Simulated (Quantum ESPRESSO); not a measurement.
# Moments of CrTe4Au from a parallel start

Does CrTe4Au keep a moment from a parallel start?

Program: Quantum ESPRESSO 7.5. Level of theory: PBE with U = 3.5 eV on Cr d (ortho-atomic projectors); plane waves with GBRV 1.5 PBE potentials, no spin-orbit coupling. Results are calculated unless marked as measured.

## 1. Set-up

Symmetry: P2/m, No. 10, monoclinic system. Conventional cell: a = 5.608 Å, b = 4.042 Å, c = 7.573 Å, α = 90.00°, β = 91.10°, γ = 90.00°. Nearest to Cr lie 6 Te at 2.75 to 2.77 Å. Te has 2 Au at 2.69 Å and 1 Cr at 2.75 Å nearest. Nearest to Te lie 2 Cr at 2.77 Å and 1 Te at 2.85 Å and 1 Au at 3.32 Å. Nearest to Au lie 6 Te at 2.69 to 3.32 Å. Farther neighbours and most contacts between anions are not listed.

Structure file:

```cif
data_structure
_symmetry_space_group_name_H-M 'P 1'
_symmetry_Int_Tables_number 1
_cell_length_a 5.6079
_cell_length_b 4.0416
_cell_length_c 7.5731
_cell_angle_alpha 90.000
_cell_angle_beta 91.096
_cell_angle_gamma 90.000
_cell_volume 171.61
loop_
_atom_site_label
_atom_site_type_symbol
_atom_site_fract_x
_atom_site_fract_y
_atom_site_fract_z
_atom_site_occupancy
Cr1 Cr 0.00000 0.50000 0.50000 1
Te2 Te 0.78514 0.50000 0.17000 1
Te3 Te 0.70269 0.00000 0.61606 1
Te4 Te 0.21486 0.50000 0.83000 1
Te5 Te 0.29731 0.00000 0.38394 1
Au6 Au 0.00000 0.00000 0.00000 1
```

The cell comes from Materials Project 2023-11-01, a database of computed structures, and need not be the stable phase.

## 2. Run 1, typed as ferro +

The signs are those of the starting moments on the seeded atoms, the atoms that are given a moment.

Contents of pw.in:

```
&CONTROL
  calculation = 'scf'
  prefix = 'pwscf'
  outdir = './tmp'
  pseudo_dir = './pseudo'
  disk_io = 'nowf'
/
&SYSTEM
  ibrav = 0
  nat = 6
  ntyp = 3
  ecutwfc = 40
  ecutrho = 280
  nbnd = 36
  occupations = 'smearing'
  smearing = 'fd'
  degauss = 0.00734986
  nspin = 2
  starting_magnetization(1) = 0.2143
  starting_magnetization(2) = 0
  starting_magnetization(3) = 0
/
&ELECTRONS
  conv_thr = 1.2d-08
  electron_maxstep = 150
  mixing_beta = 0.3
/
ATOMIC_SPECIES
Cr     51.9961 cr_pbe_v1.5.uspp.F.UPF
Te    127.6000 te_pbe_v1.uspp.F.UPF
Au    196.9666 au_pbe_v1.uspp.F.UPF
CELL_PARAMETERS angstrom
   5.6078991734    0.0000000000    0.0000000000
   0.0000000000    4.0416428100    0.0000000000
  -0.1448778543    0.0000000000    7.5716833563
ATOMIC_POSITIONS crystal
Cr      0.0000000000    0.5000000000    0.5000000000
Te      0.7851446900    0.5000000000    0.1699953700
Te      0.7026852700    0.0000000000    0.6160597400
Te      0.2148553100    0.5000000000    0.8300046300
Te      0.2973147300    0.0000000000    0.3839402600
Au      0.0000000000    0.0000000000    0.0000000000
K_POINTS automatic
6 6 6 0 0 0
HUBBARD {ortho-atomic}
U Cr-3d 3.5000
```

Started as:

```
OMP_NUM_THREADS=1 mpirun -n 4 pw.x -nk 4 -in pw.in > pw.out
```

What it wrote:

```text
Program PWSCF v.7.5 starts

     Message from routine setup:
     using ibrav=0 with symmetry is DISCOURAGED, use correct ibrav instead

     K-points division:     npool     =       4
     Subspace diagonalization in iterative solution of the eigenvalue problem:

     G-vector sticks info
     --------------------
     sticks:   dense  smooth     PW     G-vecs:    dense   smooth      PW
     Sum        1809    1033    311                91599    39627    6399

     Using Slab Decomposition

     bravais-lattice index     =            0
     lattice parameter (alat)  =      10.5974  a.u.
     unit-cell volume          =    1158.1030 (a.u.)^3
     number of atoms/cell      =            6
     number of atomic types    =            3
     number of electrons       =        49.00
     number of Kohn-Sham states=           36
     kinetic-energy cutoff     =      40.0000  Ry
     charge density cutoff     =     280.0000  Ry
     scf convergence threshold =      1.2E-08
     mixing beta               =       0.3000
     number of iterations used =            8  plain     mixing
     Exchange-correlation= SLA  PW   PBE  PBE
                           (   1   4   3   4   0   0   0)
     Hubbard projectors: ortho-atomic
     Hubbard parameters of DFT+U (Dudarev formulation) in eV:
     U(Cr-3d) =  3.5000

     Internal variables: lda_plus_u =T, lda_plus_u_kind = 0

     Internal variables: orbital_resolved =F, hub_pot_fix =F, apply_U = F

     celldm(1)=  10.597394  celldm(2)=   0.000000  celldm(3)=   0.000000
     celldm(4)=   0.000000  celldm(5)=   0.000000  celldm(6)=   0.000000

     crystal axes: (cart. coord. in units of alat)
               a(1) = (   1.000000   0.000000   0.000000 )
               a(2) = (   0.000000   0.720705   0.000000 )
               a(3) = (  -0.025835   0.000000   1.350182 )

     reciprocal axes: (cart. coord. in units 2 pi/alat)
               b(1) = (  1.000000 -0.000000  0.019134 )
               b(2) = (  0.000000  1.387530 -0.000000 )
               b(3) = (  0.000000  0.000000  0.740641 )

     PseudoPot. # 1 for Cr read from file:
     cr_pbe_v1.5.uspp.F.UPF
     Pseudo is Ultrasoft + core correction, Zval = 14.0
     Generated by new atomic code, or converted to UPF format
     Using radial grid of  857 points,  6 beta functions with:
                l(1) =   0
                l(2) =   0
                l(3) =   1
                l(4) =   1
                l(5) =   2
                l(6) =   2
     Q(r) pseudized with  8 coefficients,  rinner =    0.950   0.950   0.950
                                                       0.950   0.950

     PseudoPot. # 2 for Te read from file:
     te_pbe_v1.uspp.F.UPF
     Pseudo is Ultrasoft + core correction, Zval =  6.0
     Generated by new atomic code, or converted to UPF format
     Using radial grid of  891 points,  5 beta functions with:
                l(1) =   0
                l(2) =   0
                l(3) =   1
                l(4) =   1
                l(5) =   2
     Q(r) pseudized with  6 coefficients,  rinner =    1.800   1.800   1.800
                                                       1.800   1.800

     PseudoPot. # 3 for Au read from file:
     au_pbe_v1.uspp.F.UPF
     Pseudo is Ultrasoft + core correction, Zval = 11.0
     Generated by new atomic code, or converted to UPF format
     Using radial grid of  985 points,  7 beta functions with:
                l(1) =   0
                l(2) =   0
                l(3) =   1
                l(4) =   1
                l(5) =   2
                l(6) =   2
                l(7) =   3
     Q(r) pseudized with  6 coefficients,  rinner =    1.900   1.900   1.900
                                                       1.900   1.900   1.900
                                                       1.900

     atomic species   valence    mass     pseudopotential
     Cr               14.00    51.99610     Cr( 1.00)
     Te                6.00   127.60000     Te( 1.00)
     Au               11.00   196.96660     Au( 1.00)

     Starting magnetic structure
     atomic species   magnetization
     Cr              0.214
     Te              0.000
     Au              0.000

      4 Sym. Ops., with inversion, found

   Cartesian axes

     site n.     atom                  positions (alat units)
         1        Cr     tau(   1) = (  -0.0129173   0.3603527   0.6750909  )
         2        Te     tau(   2) = (   0.7807529   0.3603527   0.2295247  )
         3        Te     tau(   3) = (   0.6867696   0.0000000   0.8317926  )
         4        Te     tau(   4) = (   0.1934125   0.3603527   1.1206571  )
         5        Te     tau(   5) = (   0.2873958   0.0000000   0.5183891  )
         6        Au     tau(   6) = (   0.0000000   0.0000000   0.0000000  )

     number of k points=    80  Fermi-Dirac smearing, width (Ry)=  0.0073
                       cart. coord. in units 2pi/alat
        k(    1) = (   0.0000000   0.0000000   0.0000000), wk =   0.0046296
        k(    2) = (   0.0000000   0.0000000   0.1234402), wk =   0.0092593
        k(    3) = (   0.0000000   0.0000000   0.2468803), wk =   0.0092593
        k(    4) = (   0.0000000   0.0000000  -0.3703205), wk =   0.0046296
        k(    5) = (   0.0000000   0.2312549   0.0000000), wk =   0.0092593
        [... 75 further k-points ...]

     Dense  grid:    91599 G-vectors     FFT dimensions: (  60,  45,  80)

     Smooth grid:    39627 G-vectors     FFT dimensions: (  45,  32,  60)

     Generating pointlists ...
     new r_m :   0.2025 (alat units)  2.1465 (a.u.) for type    1
     new r_m :   0.1981 (alat units)  2.0992 (a.u.) for type    2
     new r_m :   0.1981 (alat units)  2.0992 (a.u.) for type    3

     Initial potential from superposition of free atoms

     starting charge      47.9990, renormalised to      49.0000

     negative rho (up, down):  9.983E-04 6.415E-04

     STARTING HUBBARD OCCUPATIONS:

     =================== HUBBARD OCCUPATIONS ===================
     ------------------------ ATOM    1 ------------------------
     Tr[ns(  1)] (up, down, total) =   3.40000  0.00000  3.40000
     Atomic magnetic moment for atom   1 =   3.40000
     [... lines left out ...]
     Number of occupied Hubbard levels =    3.4000

     Atomic wfc used for Hubbard projectors are orthogonalized

     Starting wfcs are   35 randomized atomic wfcs +    1 random wfcs

     Self-consistent Calculation

     iteration #  1     ecut=    40.00 Ry     beta= 0.30
     Davidson diagonalization with overlap
     ethr =  1.00E-02,  avg # of iterations =  5.2

     =================== HUBBARD OCCUPATIONS ===================
     ------------------------ ATOM    1 ------------------------
     Tr[ns(  1)] (up, down, total) =   4.89332  3.24846  8.14178
     Atomic magnetic moment for atom   1 =   1.64487
     [... lines left out ...]
     Number of occupied Hubbard levels =    8.1418

     negative rho (up, down):  0.000E+00 2.912E-04

     total energy              =    -385.64943728 Ry
     estimated scf accuracy    <      24.48418384 Ry

     total magnetization       =     1.83 Bohr mag/cell
     absolute magnetization    =     2.27 Bohr mag/cell

     iteration #  2     ecut=    40.00 Ry     beta= 0.30
     Davidson diagonalization with overlap
     ethr =  1.00E-02,  avg # of iterations =  3.2

     negative rho (up, down):  0.000E+00 6.797E-04

     total energy              =    -394.80165802 Ry
     estimated scf accuracy    <      45.82884519 Ry

     total magnetization       =     0.12 Bohr mag/cell
     absolute magnetization    =     0.17 Bohr mag/cell

     iteration #  3     ecut=    40.00 Ry     beta= 0.30
     Davidson diagonalization with overlap
     ethr =  1.00E-02,  avg # of iterations =  3.1

     negative rho (up, down):  1.477E-04 8.315E-04

     total energy              =    -396.23727732 Ry
     estimated scf accuracy    <      11.93741800 Ry

     total magnetization       =     0.30 Bohr mag/cell
     absolute magnetization    =     0.66 Bohr mag/cell

     [... further iterations left out ...]

     iteration # 15     ecut=    40.00 Ry     beta= 0.30
     Davidson diagonalization with overlap
     ethr =  1.11E-08,  avg # of iterations =  3.4

     negative rho (up, down):  0.000E+00 3.865E-03

     total energy              =    -396.40278250 Ry
     estimated scf accuracy    <       0.00000109 Ry

     total magnetization       =     3.09 Bohr mag/cell
     absolute magnetization    =     4.63 Bohr mag/cell

     iteration # 16     ecut=    40.00 Ry     beta= 0.30
     Davidson diagonalization with overlap
     ethr =  2.22E-09,  avg # of iterations =  2.9

     negative rho (up, down):  0.000E+00 3.867E-03

     total energy              =    -396.40278376 Ry
     estimated scf accuracy    <       0.00000017 Ry

     total magnetization       =     3.09 Bohr mag/cell
     absolute magnetization    =     4.64 Bohr mag/cell

     iteration # 17     ecut=    40.00 Ry     beta= 0.30
     Davidson diagonalization with overlap
     ethr =  3.48E-10,  avg # of iterations =  2.8

     negative rho (up, down):  0.000E+00 3.870E-03

     total energy              =    -396.40278383 Ry
     estimated scf accuracy    <       0.00000003 Ry

     total magnetization       =     3.09 Bohr mag/cell
     absolute magnetization    =     4.64 Bohr mag/cell

     iteration # 18     ecut=    40.00 Ry     beta= 0.30
     Davidson diagonalization with overlap
     ethr =  7.04E-11,  avg # of iterations =  2.5

     negative rho (up, down):  0.000E+00 3.870E-03

     Magnetic moment per site  (integrated on atomic sphere of radius R)
     atom   1 (R=0.203)  charge= 12.5200  magn=  3.5101
     atom   2 (R=0.198)  charge=  3.0928  magn= -0.0711
     atom   3 (R=0.198)  charge=  3.0964  magn= -0.1397
     atom   4 (R=0.198)  charge=  3.0928  magn= -0.0711
     atom   5 (R=0.198)  charge=  3.0964  magn= -0.1397
     atom   6 (R=0.198)  charge=  8.8619  magn=  0.0025

     End of self-consistent calculation

     =================== HUBBARD OCCUPATIONS ===================
     ------------------------ ATOM    1 ------------------------
     Tr[ns(  1)] (up, down, total) =   4.16556  0.36151  4.52707
     Atomic magnetic moment for atom   1 =   3.80405
     [... lines left out ...]
     Number of occupied Hubbard levels =    4.5271

     Number of k-points >= 100: set verbosity='high' to print the bands.

     the Fermi energy is     7.3749 ev

!    total energy              =    -396.40278386 Ry
     estimated scf accuracy    <          6.2E-09 Ry
     smearing contrib. (-TS)   =      -0.00303855 Ry
     internal energy E=F+TS    =    -396.39974531 Ry

     The total energy is F=E-TS. E is the sum of the following terms:
     one-electron contribution =    -164.79353402 Ry
     hartree contribution      =     107.23528334 Ry
     xc contribution           =    -142.59649897 Ry
     ewald contribution        =    -196.35841819 Ry
     Hubbard energy            =       0.11342253 Ry

     total magnetization       =     3.09 Bohr mag/cell
     absolute magnetization    =     4.64 Bohr mag/cell

     convergence has been achieved in  18 iterations

=------------------------------------------------------------------------------=
   JOB DONE.
=------------------------------------------------------------------------------=
```

The job ended after 3.8 min (4 MPI ranks of Arm Neoverse V1, shared host; peak memory 1.6 GiB; 15 min of CPU time).

Spin moment in the atom's sphere by atom:

```
atom  spin moment in the atom's sphere (μB)
 Cr1                                   3.51
 Te2                                  -0.07
 Te3                                  -0.14
 Te4                                  -0.07
 Te5                                  -0.14
 Au6                                   0.00
```

Read from the output:

* smearing term TS: 0.04134 eV
* magnetization: 3.093 μB
* absolute magnetization: 4.641 μB
* final state: ferromagnetic

Spin density in the ac plane at fractional y = 0.000, with atoms of Te and Au within 0.2 Å of it.

Values in units of 1e-2 e/Å³, 21 rows by 16 columns, each cell a mean:
```
-0.3 -0.2 -0.2 -0.1 -0.1 -0.1  0.0  0.0  0.0  0.0  0.0 -0.1 -0.1 -0.1 -0.2 -0.3
-0.6  0.0  0.1  0.0  0.0  0.0  0.0  0.0 -0.1 -0.1 -0.1  0.0  0.0  0.0  0.0 -0.3
-0.1  0.1  0.1  0.1  0.0  0.0  0.0 -0.1 -0.1 -0.1 -0.1 -0.1  0.0  0.1  0.1  0.0
 0.0  0.0  0.1  0.1  0.1  0.0  0.0 -0.2 -0.3 -0.4 -0.4 -0.1  0.1  0.2  0.1  0.0
-0.1 -0.1  0.0  0.0  0.0  0.0 -0.1 -0.3 -0.7 -1.0 -0.9 -0.3  0.2  0.3  0.1  0.0
-0.1 -0.1  0.0  0.0  0.0 -0.1 -0.2 -0.6 -1.3 -1.8 -1.3 -0.3  0.5  0.4  0.0 -0.2
-0.1  0.0  0.0 -0.1 -0.1 -0.1 -0.3 -0.7 -1.5 -1.7 -0.9 -0.9 -0.3 -0.1 -0.6 -0.4
-0.1  0.0 -0.1 -0.3 -0.3 -0.3 -0.3 -0.5 -1.0 -0.7 -1.4 -2.7 -1.4 -1.4 -1.8 -0.8
-0.1 -0.1 -0.5 -0.9 -1.0 -0.7 -0.3 -0.1 -0.1  0.0 -1.2 -1.8 -1.2 -3.0 -2.9 -1.1
-0.2 -0.6 -1.6 -2.5 -2.5 -1.4 -0.3  0.3  0.5  0.5 -0.4 -1.5 -3.1 -4.4 -2.8 -0.9
-0.4 -1.4 -3.3 -4.3 -3.2 -1.5 -0.1  0.6  0.6  0.2 -0.9 -2.5 -3.6 -3.2 -1.7 -0.5
-0.4 -1.9 -3.8 -3.0 -1.2 -1.1 -0.1  0.4  0.2 -0.1 -0.6 -1.3 -1.6 -1.3 -0.6 -0.1
-0.4 -1.6 -2.6 -1.4 -1.9 -2.6 -0.7 -0.5 -0.5 -0.3 -0.3 -0.5 -0.5 -0.4 -0.1  0.0
-0.3 -0.8 -1.0 -0.6 -1.6 -1.5 -0.9 -1.5 -1.0 -0.5 -0.2 -0.2 -0.2 -0.1  0.0  0.0
-0.2 -0.3  0.0  0.4  0.0 -0.7 -1.6 -1.9 -1.1 -0.4 -0.2 -0.1 -0.1  0.0 -0.1 -0.1
-0.1  0.0  0.2  0.5  0.1 -0.7 -1.4 -1.3 -0.7 -0.3 -0.1  0.0  0.0  0.0 -0.1 -0.1
 0.0  0.0  0.2  0.2  0.0 -0.4 -0.7 -0.6 -0.3 -0.2  0.0  0.0  0.1  0.0  0.0  0.0
 0.0  0.0  0.1  0.1  0.0 -0.2 -0.2 -0.2 -0.1 -0.1  0.0  0.0  0.1  0.1  0.1  0.0
-0.4  0.0  0.0  0.0  0.0 -0.1 -0.1 -0.1 -0.1  0.0  0.0  0.0  0.0  0.1  0.1 -0.1
-0.7 -0.1  0.0 -0.1 -0.1 -0.1  0.0  0.0  0.0  0.0  0.0  0.0  0.0  0.0  0.0 -0.2
-0.2 -0.6 -0.4 -0.1 -0.1 -0.1  0.0  0.0  0.0  0.0 -0.1 -0.1 -0.1 -0.2 -0.6 -0.2
```
Columns run along a (5.6 Å), rows up along c (7.6 Å). Atoms in or near the plane, at fractional coordinates: Te at (0.70, 0.62), Te at (0.30, 0.38), Au at (0.00, 0.00).

Valence density in the ac plane at fractional y = 0.000, with atoms of Te and Au within 0.2 Å of it. It is the smooth field of the valence electrons, not physical close to the nuclei.

Values in e/Å³, 21 rows by 16 columns, each cell a mean:
```
3.8 2.8 1.3 0.4 0.1 0.0 0.0 0.0 0.0 0.0 0.0 0.1 0.2 0.7 2.1 3.4
2.2 1.6 0.7 0.3 0.1 0.1 0.0 0.0 0.0 0.0 0.0 0.1 0.1 0.4 1.1 2.0
0.7 0.5 0.3 0.2 0.1 0.0 0.0 0.0 0.0 0.0 0.0 0.1 0.1 0.2 0.4 0.7
0.2 0.2 0.1 0.1 0.1 0.0 0.0 0.0 0.1 0.1 0.1 0.1 0.1 0.1 0.2 0.2
0.1 0.1 0.1 0.1 0.0 0.0 0.0 0.1 0.1 0.2 0.3 0.3 0.3 0.2 0.1 0.1
0.1 0.0 0.0 0.0 0.0 0.0 0.1 0.1 0.2 0.4 0.5 0.5 0.5 0.4 0.2 0.1
0.1 0.0 0.0 0.0 0.0 0.0 0.1 0.1 0.3 0.5 0.4 0.3 0.3 0.4 0.3 0.1
0.1 0.1 0.0 0.1 0.1 0.1 0.1 0.2 0.4 0.4 0.2 0.2 0.2 0.4 0.4 0.2
0.1 0.1 0.1 0.1 0.1 0.1 0.2 0.3 0.4 0.4 0.2 0.2 0.2 0.4 0.4 0.2
0.1 0.1 0.2 0.3 0.3 0.3 0.3 0.3 0.4 0.5 0.4 0.3 0.4 0.5 0.3 0.2
0.1 0.2 0.3 0.5 0.5 0.4 0.5 0.4 0.4 0.4 0.4 0.4 0.4 0.3 0.2 0.1
0.1 0.3 0.5 0.4 0.2 0.2 0.4 0.5 0.4 0.3 0.2 0.2 0.2 0.2 0.1 0.1
0.1 0.3 0.4 0.3 0.2 0.2 0.3 0.5 0.3 0.2 0.1 0.1 0.1 0.1 0.1 0.1
0.1 0.2 0.4 0.3 0.2 0.2 0.4 0.5 0.3 0.1 0.1 0.0 0.0 0.0 0.0 0.1
0.1 0.2 0.3 0.4 0.4 0.4 0.5 0.4 0.2 0.1 0.0 0.0 0.0 0.0 0.0 0.0
0.1 0.1 0.2 0.3 0.4 0.4 0.4 0.2 0.1 0.1 0.0 0.0 0.0 0.1 0.1 0.1
0.1 0.1 0.2 0.2 0.2 0.2 0.2 0.1 0.1 0.0 0.0 0.0 0.1 0.1 0.1 0.1
0.4 0.3 0.2 0.1 0.1 0.1 0.1 0.0 0.0 0.0 0.0 0.1 0.1 0.2 0.2 0.4
1.4 1.0 0.5 0.2 0.1 0.0 0.0 0.0 0.0 0.0 0.0 0.1 0.1 0.3 0.7 1.2
3.1 2.3 1.1 0.3 0.1 0.0 0.0 0.0 0.0 0.0 0.0 0.1 0.2 0.6 1.6 2.8
4.5 3.2 1.6 0.5 0.1 0.0 0.0 0.0 0.0 0.0 0.0 0.1 0.2 0.8 2.3 3.9
```
Columns run along a (5.6 Å), rows up along c (7.6 Å). Atoms in or near the plane, at fractional coordinates: Te at (0.70, 0.62), Te at (0.30, 0.38), Au at (0.00, 0.00).

(Continued in part 2 of 2.)

[Logs and program files are shortened in this print: banners, set-up blocks, solver, clock and traceback lines can be left out without a mark of their own.]

[Logs are printed without paths, hosts, clocks, repeated set-up lines and the standing remarks that a program may print on its own settings, such as how far it seeks lower states.]

[Hosts, paths, dates, database ids (printed as entryN), source tags and the programs' standing remarks are cut or masked in the printed files.]

[Where a cell is said to come from a database of computed structures, the database is the Materials Project.]
